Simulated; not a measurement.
# CdSe (P6_3mc): the host for defect calculations

Aim: the runs on the perfect crystal CdSe (P6_3mc) that a defect calculation needs first.

Main program and level: unnamed code; plane-wave PAW DFT, r2SCAN; relaxation of the host's cell and atoms; PAW set soft_1, in the first sound run; inputs show where later runs differ.

## Step 1: Set-up

It takes space group P6_3mc (No. 186, hexagonal). The conventional cell has a = 4.300 Å, b = 4.300 Å, c = 7.000 Å, α = 90.00°, β = 90.00°, γ = 120.00°. Nearest to Cd lie 4 Se at 2.63 Å. Nearest to Se lie 4 Cd at 2.63 Å. Farther neighbours and most contacts between anions are not listed.

## Step 2: Host cell relaxation

Cell and atoms are relaxed together, until forces and stress fall under their thresholds.

Input file cell/input.yaml:

```yaml
crystal:
  lattice:
    - [4.3, 0.0, 0.0]
    - [-2.15, 3.7239092, 0.0]
    - [0.0, 0.0, 7.0]
  atoms:
    - { symbol: Cd, position: [0.333333, 0.666667, 0.0] }
    - { symbol: Cd, position: [0.666667, 0.333333, 0.5] }
    - { symbol: Se, position: [0.333333, 0.666667, 0.376] }
    - { symbol: Se, position: [0.666667, 0.333333, 0.876] }
basis:
  ecutwfc: 500
  xc_grid: 2
hamiltonian:
  xc: r2scan
  pseudopotentials: { kind: paw, paw: { folder: soft_1 } }
kpoints:
  mp_grid: { grid: [8, 8, 4] }
scf:
  occupations: { method: fixed }
  max_iter: 100
relax:
  f_tol: 0.005
  max_steps: 60
  cell: {}
output:
  forces: true
  stress: true
checkpoint:
  write: "../cell.run"
  compress: false
  write_wavefunctions: false
  write_every: 100000
```

On the command line:

```
> dft run input.yaml --threads 32 --pin off --max-ram 56524MiB --backend cuda --events-out ev --progress --plain --runs-dir out --max-vram 78GiB
```

Numbers of over 12 decimals in the logs are rounded to 6 here.

The log of the run:

```text
Warning: the atoms were moved onto the symmetric positions of the space group found under crystal.symmetry.tolerance 1.0e-5 (fractional; no operation is sought that the atoms, as they stand in a round [...]
Engine: dft, aarch64-unknown-linux-gnu
[...]
Pseudopotential: Cd, paw, valence charge 20, recommended cutoff 500 eV (meta_gga), soft_1/Cd.paw
Pseudopotential: Se, paw, valence charge 16, recommended cutoff 500 eV (meta_gga), soft_1/Se.paw
Functional definition: r2SCAN
[...]
Crystal: 4 atoms, lattice volume = 112.090 Å³
Basis set: ecut = 500 eV, 2827 PW (Γ), exchange–correlation on 64×64×108 points (8 copies of the dense FFT grid, shifted against one another)
Bands: 44, of which v1, the nominal top of the filled ones, is band 36 counted from 1 (35 counted from 0)
[...]
Space group: P63mc (ITA 186), of the structure as read, at distance tolerance 4.8e-5 Å
k-points: 30 of 256 (time reversal used)
[...]
SCF 4 converged in 7 iterations: F = -27495.823122 eV  dr2 = 7.39e-12
relax step   4: F+E_penalty+E_count = -27495.82312156 eV  Δ(F+E_penalty+E_count) = -1.172e-3 eV  max|allowed force component| = 5.865e-4 eV/Å  Δτ_max = 0.0000 Å  P = -0.031 GPa  Ω = 115.532 Å³  stress [...]
basis re-selected at this cell: Δ(F+E_penalty+E_count) = -1.172e-3 eV, ΔP = +0.002 GPa vs the last step (what re-selecting the basis moved, of the pressure what is left beyond the Pulay correction tha [...]
SCF converged after 7 iterations
Free energy (F): -27495.823122 eV
[...]
Fermi energy:    6.629441 eV
--- Per-component energies (eV) ---
[...]
--- Forces (eV/Å), atoms counted from 1 ---
[...]
--- Stress (GPa, compression-positive) ---
       -0.031590      -0.000000       0.000000
        0.000000      -0.031590      -0.000000
        0.000000      -0.000000      -0.029233
  P = ⅓ Tr σ = -0.0308 GPa (-0.308 kbar)
--- Band table (eV; the first three rows and the last of 30) ---
[...]
--- Relaxed structure (3 steps of the walk, 3 accepted, 1 SCFs on fresh bases) ---
[...]
```

Wall time 2.9 s (1 × NVIDIA GB200 with 32 threads of Arm Neoverse V2, shared host); peak memory 1.1 GiB.

Relaxation path:

```tsv
step	energy less that of the first step (eV)	largest force component (eV/Å)	pressure (GPa)	volume (Å³)
1	0.0000	0.0087	1.63	112.09
2	-0.0124	0.0010	-0.61	116.88
3	-0.0156	0.0006	-0.03	115.53
4*	-0.0168	0.0006	-0.03	115.53
```

Relaxation steps marked * repeat the geometry before them on a plane-wave basis chosen anew for their cell, so energy and pressure can jump there.

```tsv
conventional cell, symmetrised	before	after	change
a (Å)	4.300	4.341	+1.0 %
b (Å)	4.300	4.341	+1.0 %
c (Å)	7.000	7.080	+1.1 %
volume (Å³/atom)	28.02	28.88	+3.1 %
```

The relaxed structure:

```xyz
4
Lattice="4.3409 0.0000 0.0000 -2.1704 3.7593 0.0000 0.0000 0.0000 7.0797" Properties=species:S:1:pos:R:3 pbc="T T T"
Cd    0.0000    2.5062    0.0004
Cd    2.1704    1.2531    3.5402
Se    0.0000    2.5062    2.6615
Se    2.1704    1.2531    6.2014
```

This step gave:

```
pressure : -0.03080 GPa
```

The relaxation ends with a largest force component of 5.9e-4 eV/Å and a pressure of -0.03 GPa.

## Step 3: Dielectric tensors of the host

The response to a uniform electric field gives the electronic dielectric tensor.

This step: plane-wave PAW DFPT, PBEsol; dielectric tensors, Born charges and zone-centre modes of the host; PAW set soft_1.

Input file eps/input.yaml:

```yaml
crystal:
  lattice:
    - [4.3408983867, 0.0, 0.0]
    - [-2.1704491933, 3.7593282781, 0.0]
    - [0.0, 0.0, 7.0796634709]
  atoms:
    - { symbol: Cd, position: [0.3333333333, 0.6666666667, 5.72239e-05] }
    - { symbol: Cd, position: [0.6666666667, 0.3333333333, 0.5000572239] }
    - { symbol: Se, position: [0.3333333333, 0.6666666667, 0.3759427761] }
    - { symbol: Se, position: [0.6666666667, 0.3333333333, 0.8759427761] }
basis:
  ecutwfc: 420
hamiltonian:
  xc: pbesol
  pseudopotentials: { kind: paw, paw: { folder: soft_1 }, xc_functional: pbe }
kpoints:
  mp_grid: { grid: [6, 6, 4] }
scf:
  occupations: { method: fixed }
  max_iter: 100
phonons:
  method: dfpt
  dielectric: true
  rigid_motions: translations
```

The log of the run:

```text
[...]
Crystal: 4 atoms, lattice volume = 115.532 Å³
Basis set: ecut = 420 eV, 2273 PW (Γ), exchange–correlation on 60×60×96 points (8 copies of the dense FFT grid, shifted against one another)
Bands: 44, of which v1, the nominal top of the filled ones, is band 36 counted from 1 (35 counted from 0)
[...]
k-points: 47 of 144 (irreducible under 2 space group operations, time reversal used)
[...]
SCF iter   1: F=—  HF=-27220.045816 eV  |F-HF|=—  |Δ(HF+E_count)|=         —  Δρ=4.88e-2  dr2=2.84e0  ethr=3.10e-3  ⟨swp⟩=4.4  Hψ=6277  notcnv=0  defer=279
[...]
SCF iter   5: F=-27218.920525 eV  HF=-27218.920525 eV  |F-HF|=2.02e-8  |Δ(HF+E_count)|=   2.58e-7  Δρ=2.46e-6  dr2=1.19e-8  ethr=2.59e-10
SCF 1 converged in 5 iterations: F = -27218.920525 eV  dr2 = 1.19e-8
[...]
WARN: field response: inside a basis, on 14×14×8 points, no mesh in reach settles it: take ε∞, Z* and everything formed from them with what they may err, as stated (eps_inf_uncertainty, zstar_uncertai [...]
WARN: field response: ε∞ stands inside a basis, on 14×14×8 points; the force constants stand on the 6×6×4 k-mesh, whose period is 7.67 times the interband length at k = (0.0000, 0.0000, 0.0000), direc [...]
SCF converged after 11 iterations
Free energy (F): -27218.950213 eV
[...]
Fermi energy:    6.795689 eV
[...]
--- Band table (eV; the first three rows and the last of 47) ---
[...]
--- Phonons (Γ-DFPT): 4 representative perturbations + reference (Σ response iterations 23) ---
  k mesh reduced under 2 symmetry operations, with k and −k counted as one. Each operation leaves every solved perturbation unchanged. A smaller set is not considered because the run solves the response to a homogeneous field
  ASR residual: 1.229e-5 → 0.000e0 eV/Å²; symmetrization residual: 2.953e-9 eV/Å²
  ASR residual per site (eV/Å²): 9.10e-6 9.10e-6 1.23e-5 1.23e-5
  Γ frequencies (cm⁻¹): 0.00 0.00 0.00 35.46 35.46 118.72 156.64 161.06 161.06 163.00 163.00 176.09
  ε∞ (high-frequency dielectric tensor):
        8.024589     0.000000     0.000000
       -0.000000     8.024589     0.000000
        0.000000     0.000000     8.092318
  ε⁰ (static dielectric tensor: ions relaxed, cell fixed):
       11.427283     0.000000     0.000000
       -0.000000    11.427283     0.000000
        0.000000     0.000000    12.092609
  ε⁰ − ε∞ (ionic part):
        3.402694     0.000000     0.000000
        0.000000     3.402694     0.000000
        0.000000     0.000000     4.000291
  softest optical mode at Γ: 35.46 cm⁻¹; the repairs (sum rule, projections) moved no ω² at Γ by more than (0.21 cm⁻¹)²
  Born effective charges Z* (e; rows j = field, columns β = displacement):
    site 0:
         2.19236    0.00000    0.00000
         0.00000    2.19236    0.00000
        -0.00000    0.00000    2.31190
    site 1:
         2.19236    0.00000    0.00000
        -0.00000    2.19236    0.00000
        -0.00000    0.00000    2.31190
    site 2:
        -2.19236   -0.00000   -0.00000
        -0.00000   -2.19236   -0.00000
        -0.00000   -0.00000   -2.31190
    site 3:
        -2.19236   -0.00000    0.00000
        -0.00000   -2.19236   -0.00000
         0.00000   -0.00000   -2.31190
  Z* charge neutrality: 1.431e-2 e pre-enforcement
  solved inside a basis spanned on kpoints, on 14×14×8 k-points transformed towards the longest dipole, which do not settle them: ε∞ is read to err by 1.0e-1, Z* by 1.0e-1 e (field_mesh: kpoints solves on kpoints); Z* is corrected for what the basis lacks
  optical modes at Γ without the LO–TO term, one row a degenerate level:
      ω (cm⁻¹)  modes    IR ((D/Å)²/amu)
         35.46      2             0.0000
        118.72      1             0.0000
        156.64      1             5.3168
        161.06      2             9.5623
        163.00      2             0.0000
        176.09      1             0.0000
  optical modes at Γ + LO–TO along q̂ = [1.0000, 0.0000, 0.0000]:
      ω (cm⁻¹)  modes    IR ((D/Å)²/amu)
         35.46      2             0.0000
        118.72      1             0.0000
        156.64      1             5.3168
        161.06      1             4.7812
        163.00      2             0.0000
        176.09      1             0.0000
        192.20      1             4.7812
  optical modes at Γ + LO–TO along q̂ = [0.0000, 1.0000, 0.0000]:
      ω (cm⁻¹)  modes    IR ((D/Å)²/amu)
         35.46      2             0.0000
        118.72      1             0.0000
        156.64      1             5.3168
        161.06      1             4.7812
        163.00      2             0.0000
        176.09      1             0.0000
        192.20      1             4.7812
  optical modes at Γ + LO–TO along q̂ = [0.0000, 0.0000, 1.0000]:
      ω (cm⁻¹)  modes    IR ((D/Å)²/amu)
         35.46      2             0.0000
        118.72      1             0.0000
        161.06      2             9.5623
        163.00      2             0.0000
        176.09      1             0.0000
        191.48      1             5.3168
[...]
```

It took 16 s on 1 × NVIDIA GB200 with 32 threads; peak memory 5.3 GiB; 2.6 min of CPU time.

Electronic dielectric tensor:

```
8.02 0.00 0.00
0.00 8.02 0.00
0.00 0.00 8.09
```

Static dielectric tensor:

```
11.43  0.00  0.00
 0.00 11.43  0.00
 0.00  0.00 12.09
```

The principal values of the electronic dielectric tensor are 8.02, 8.02 and 8.09. The principal values of the static dielectric tensor are 11.43, 11.43 and 12.09.

## Step 4: Primitive cell on a dense mesh

A dense mesh gives the host's converged energy, against which the supercell's sampling is tested.

This step: plane-wave PAW DFT, r2SCAN; single point of the host's primitive cell on a dense mesh; PAW set soft_1.

Input file dense/input.yaml:

```yaml
crystal:
  lattice:
    - [4.3408983867, 0.0, 0.0]
    - [-2.1704491933, 3.7593282781, 0.0]
    - [0.0, 0.0, 7.0796634709]
  atoms:
    - { symbol: Cd, position: [0.3333333333, 0.6666666667, 5.72239e-05] }
    - { symbol: Cd, position: [0.6666666667, 0.3333333333, 0.5000572239] }
    - { symbol: Se, position: [0.3333333333, 0.6666666667, 0.3759427761] }
    - { symbol: Se, position: [0.6666666667, 0.3333333333, 0.8759427761] }
basis:
  ecutwfc: 500
  xc_grid: 2
hamiltonian:
  xc: r2scan
  pseudopotentials: { kind: paw, paw: { folder: soft_1 } }
kpoints:
  mp_grid: { grid: [8, 8, 4] }
scf:
  occupations: { method: fermi_dirac, width: 0.01 }
  max_iter: 80
```

The log of the run:

```text
[...]
Crystal: 4 atoms, lattice volume = 115.532 Å³
Basis set: ecut = 500 eV, 2875 PW (Γ), exchange–correlation on 64×64×108 points (8 copies of the dense FFT grid, shifted against one another)
Bands: 41, of which v1, the nominal top of the filled ones, is band 36 counted from 1 (35 counted from 0)
[...]
k-points: 30 of 256 (time reversal used)
[...]
SCF iter   2: F=—  HF=-27495.862948 eV  |F-HF|=—  |Δ(HF+E_count)|=   7.36e-1  Δρ=2.04e-2  dr2=3.36e-1  dr2_τ=2.87e-2  ethr=3.10e-3  ⟨swp⟩=3.0  Hψ=2160  notcnv=0  defer=30
[...]
SCF iter   7: F=—  HF=-27495.823119 eV  |F-HF|=—  |Δ(HF+E_count)|=   1.40e-3  Δρ=4.62e-5  dr2=2.61e-6  dr2_τ=4.06e-8  ethr=9.57e-8  ⟨swp⟩=2.0  Hψ=1809  notcnv=0  defer=30
SCF iter   8: F=-27495.823122 eV  HF=-27495.823121 eV  |F-HF|=5.91e-8  |Δ(HF+E_count)|=   2.17e-6  Δρ=8.07e-6  dr2=9.30e-8  dr2_τ=3.31e-9  ethr=1.60e-10  ⟨swp⟩=2.0  Hψ=3450  notcnv=0
SCF 1 converged in 8 iterations: F = -27495.823122 eV  dr2 = 9.30e-8
[...]
SCF converged after 8 iterations
Free energy (F): -27495.823122 eV
[...]
Fermi energy:    7.181609 eV
[...]
```

Elapsed: 1.5 s, on 1 × NVIDIA GB200 with 32 threads; peak memory 1.1 GiB.

## Step 5: Self-consistent run

This step: plane-wave PAW DFT, r2SCAN; single point of the defect-free supercell, a test of its k-points; PAW set soft_1.

System of this step: CdSe (P6_3mc). The cell holds 72 atoms: 36 Cd and 36 Se. Cell: a = 13.023 Å, b = 13.023 Å, c = 14.159 Å, α = 90.0°, β = 90.0°, γ = 120.0°.

Input file pristine.sampling/input.yaml:

```yaml
crystal:
  lattice:
    - [13.02269516, 0.0, 0.0]
    - [-6.51134758, 11.2779848343, 0.0]
    - [0.0, 0.0, 14.1593269417]
  atoms:
    - { symbol: Cd, position: [0.1111111111, 0.2222222222, 2.8612e-05] }
    - { symbol: Cd, position: [0.2222222222, 0.1111111111, 0.250028612] }
    - { symbol: Se, position: [0.1111111111, 0.2222222222, 0.187971388] }
    - { symbol: Se, position: [0.2222222222, 0.1111111111, 0.437971388] }
    - { symbol: Cd, position: [0.1111111111, 0.2222222222, 0.500028612] }
    - { symbol: Cd, position: [0.2222222222, 0.1111111111, 0.7500286119] }
    - { symbol: Se, position: [0.1111111111, 0.2222222222, 0.687971388] }
    - { symbol: Se, position: [0.2222222222, 0.1111111111, 0.937971388] }
    - { symbol: Cd, position: [0.1111111111, 0.5555555556, 2.8612e-05] }
    - { symbol: Cd, position: [0.2222222222, 0.4444444444, 0.250028612] }
    - { symbol: Se, position: [0.1111111111, 0.5555555556, 0.187971388] }
    - { symbol: Se, position: [0.2222222222, 0.4444444444, 0.437971388] }
    - { symbol: Cd, position: [0.1111111111, 0.5555555556, 0.500028612] }
    - { symbol: Cd, position: [0.2222222222, 0.4444444444, 0.7500286119] }
    - { symbol: Se, position: [0.1111111111, 0.5555555556, 0.687971388] }
    - { symbol: Se, position: [0.2222222222, 0.4444444444, 0.937971388] }
    - { symbol: Cd, position: [0.1111111111, 0.8888888889, 2.8612e-05] }
    - { symbol: Cd, position: [0.2222222222, 0.7777777778, 0.250028612] }
    - { symbol: Se, position: [0.1111111111, 0.8888888889, 0.187971388] }
    - { symbol: Se, position: [0.2222222222, 0.7777777778, 0.437971388] }
    - { symbol: Cd, position: [0.1111111111, 0.8888888889, 0.500028612] }
    - { symbol: Cd, position: [0.2222222222, 0.7777777778, 0.7500286119] }
    - { symbol: Se, position: [0.1111111111, 0.8888888889, 0.687971388] }
    - { symbol: Se, position: [0.2222222222, 0.7777777778, 0.937971388] }
    - { symbol: Cd, position: [0.4444444444, 0.2222222222, 2.8612e-05] }
    - { symbol: Cd, position: [0.5555555556, 0.1111111111, 0.250028612] }
    - { symbol: Se, position: [0.4444444444, 0.2222222222, 0.187971388] }
    - { symbol: Se, position: [0.5555555556, 0.1111111111, 0.437971388] }
    - { symbol: Cd, position: [0.4444444444, 0.2222222222, 0.500028612] }
    - { symbol: Cd, position: [0.5555555556, 0.1111111111, 0.7500286119] }
    - { symbol: Se, position: [0.4444444444, 0.2222222222, 0.687971388] }
    - { symbol: Se, position: [0.5555555556, 0.1111111111, 0.937971388] }
    - { symbol: Cd, position: [0.4444444444, 0.5555555556, 2.8612e-05] }
    - { symbol: Cd, position: [0.5555555556, 0.4444444444, 0.250028612] }
    - { symbol: Se, position: [0.4444444444, 0.5555555556, 0.187971388] }
    - { symbol: Se, position: [0.5555555556, 0.4444444444, 0.437971388] }
    - { symbol: Cd, position: [0.4444444444, 0.5555555556, 0.500028612] }
    - { symbol: Cd, position: [0.5555555556, 0.4444444444, 0.7500286119] }
    - { symbol: Se, position: [0.4444444444, 0.5555555556, 0.687971388] }
    - { symbol: Se, position: [0.5555555556, 0.4444444444, 0.937971388] }
    - { symbol: Cd, position: [0.4444444444, 0.8888888889, 2.8612e-05] }
    - { symbol: Cd, position: [0.5555555556, 0.7777777778, 0.250028612] }
    - { symbol: Se, position: [0.4444444444, 0.8888888889, 0.187971388] }
    - { symbol: Se, position: [0.5555555556, 0.7777777778, 0.437971388] }
    - { symbol: Cd, position: [0.4444444444, 0.8888888889, 0.500028612] }
    - { symbol: Cd, position: [0.5555555556, 0.7777777778, 0.7500286119] }
    - { symbol: Se, position: [0.4444444444, 0.8888888889, 0.687971388] }
    - { symbol: Se, position: [0.5555555556, 0.7777777778, 0.937971388] }
    - { symbol: Cd, position: [0.7777777778, 0.2222222222, 2.8612e-05] }
    - { symbol: Cd, position: [0.8888888889, 0.1111111111, 0.250028612] }
    - { symbol: Se, position: [0.7777777778, 0.2222222222, 0.187971388] }
    - { symbol: Se, position: [0.8888888889, 0.1111111111, 0.437971388] }
    - { symbol: Cd, position: [0.7777777778, 0.2222222222, 0.500028612] }
    - { symbol: Cd, position: [0.8888888889, 0.1111111111, 0.7500286119] }
    - { symbol: Se, position: [0.7777777778, 0.2222222222, 0.687971388] }
    - { symbol: Se, position: [0.8888888889, 0.1111111111, 0.937971388] }
    - { symbol: Cd, position: [0.7777777778, 0.5555555556, 2.8612e-05] }
    - { symbol: Cd, position: [0.8888888889, 0.4444444444, 0.250028612] }
    - { symbol: Se, position: [0.7777777778, 0.5555555556, 0.187971388] }
    - { symbol: Se, position: [0.8888888889, 0.4444444444, 0.437971388] }
    - { symbol: Cd, position: [0.7777777778, 0.5555555556, 0.500028612] }
    - { symbol: Cd, position: [0.8888888889, 0.4444444444, 0.7500286119] }
    - { symbol: Se, position: [0.7777777778, 0.5555555556, 0.687971388] }
    - { symbol: Se, position: [0.8888888889, 0.4444444444, 0.937971388] }
    - { symbol: Cd, position: [0.7777777778, 0.8888888889, 2.8612e-05] }
    - { symbol: Cd, position: [0.8888888889, 0.7777777778, 0.250028612] }
    - { symbol: Se, position: [0.7777777778, 0.8888888889, 0.187971388] }
    - { symbol: Se, position: [0.8888888889, 0.7777777778, 0.437971388] }
    - { symbol: Cd, position: [0.7777777778, 0.8888888889, 0.500028612] }
    - { symbol: Cd, position: [0.8888888889, 0.7777777778, 0.7500286119] }
    - { symbol: Se, position: [0.7777777778, 0.8888888889, 0.687971388] }
    - { symbol: Se, position: [0.8888888889, 0.7777777778, 0.937971388] }
basis:
  ecutwfc: 500
  xc_grid: 2
hamiltonian:
  xc: r2scan
  pseudopotentials: { kind: paw, paw: { folder: soft_1 } }
kpoints:
  mp_grid: { grid: [1, 1, 1], shift: [0.25, 0.25, 0.25] }
scf:
  occupations: { method: fermi_dirac, width: 0.01 }
  max_iter: 80
```

The log of the run:

```text
[...]
Crystal: 72 atoms, lattice volume = 2079.577 Å³
Basis set: ecut = 500 eV, 52785 PW (Γ), exchange–correlation on 192×192×216 points (8 copies of the dense FFT grid, shifted against one another)
Bands: 720, of which v1, the nominal top of the filled ones, is band 648 counted from 1 (647 counted from 0)
[...]
k-points: 1
[...]
SCF iter   2: F=—  HF=-494926.615308 eV  |F-HF|=—  |Δ(HF+E_count)|=    1.34e1  Δρ=2.05e-2  dr2=6.21e0  dr2_τ=5.13e-1  ethr=3.10e-3  ⟨swp⟩=3.0  Hψ=1157  notcnv=0  defer=68
[...]
SCF iter   8: F=—  HF=-494925.805735 eV  |F-HF|=—  |Δ(HF+E_count)|=   1.66e-2  Δρ=8.69e-6  dr2=1.99e-6  dr2_τ=7.34e-8  ethr=4.06e-9  ⟨swp⟩=2.0  Hψ=1156  notcnv=0  defer=68
SCF iter   9: F=-494925.805737 eV  HF=-494925.805737 eV  |F-HF|=4.54e-9  |Δ(HF+E_count)|=   1.81e-6  Δρ=2.04e-6  dr2=1.03e-7  dr2_τ=1.33e-9  ethr=7.72e-11  ⟨swp⟩=3.0  Hψ=1866  notcnv=0
SCF 1 converged in 9 iterations: F = -494925.805737 eV  dr2 = 1.03e-7
[...]
SCF converged after 9 iterations
Free energy (F): -494925.805737 eV
[...]
Fermi energy:    7.674396 eV
[...]
```

The job ended after 2.2 s (1 × NVIDIA GB200 with 32 threads; peak memory 1.6 GiB; 4.8 s of CPU time).

This step gave:

```
energy over dense mesh : -0.01374 eV/atom
```

[end of part 1 of 2]

[Logs are printed without paths, hosts, clocks, repeated set-up lines and the standing remarks that a program may print on its own settings, such as how far it seeks lower states.]

[Hosts, paths, dates, database ids (printed as entryN), source tags and the programs' standing remarks are cut or masked in the printed files.]

[Runs of the host that timed out are not shown.]

[For some hosts the program warned that the k-mesh of the response run may be too coarse for force constants and the static dielectric constant; such warnings are not always shown.]
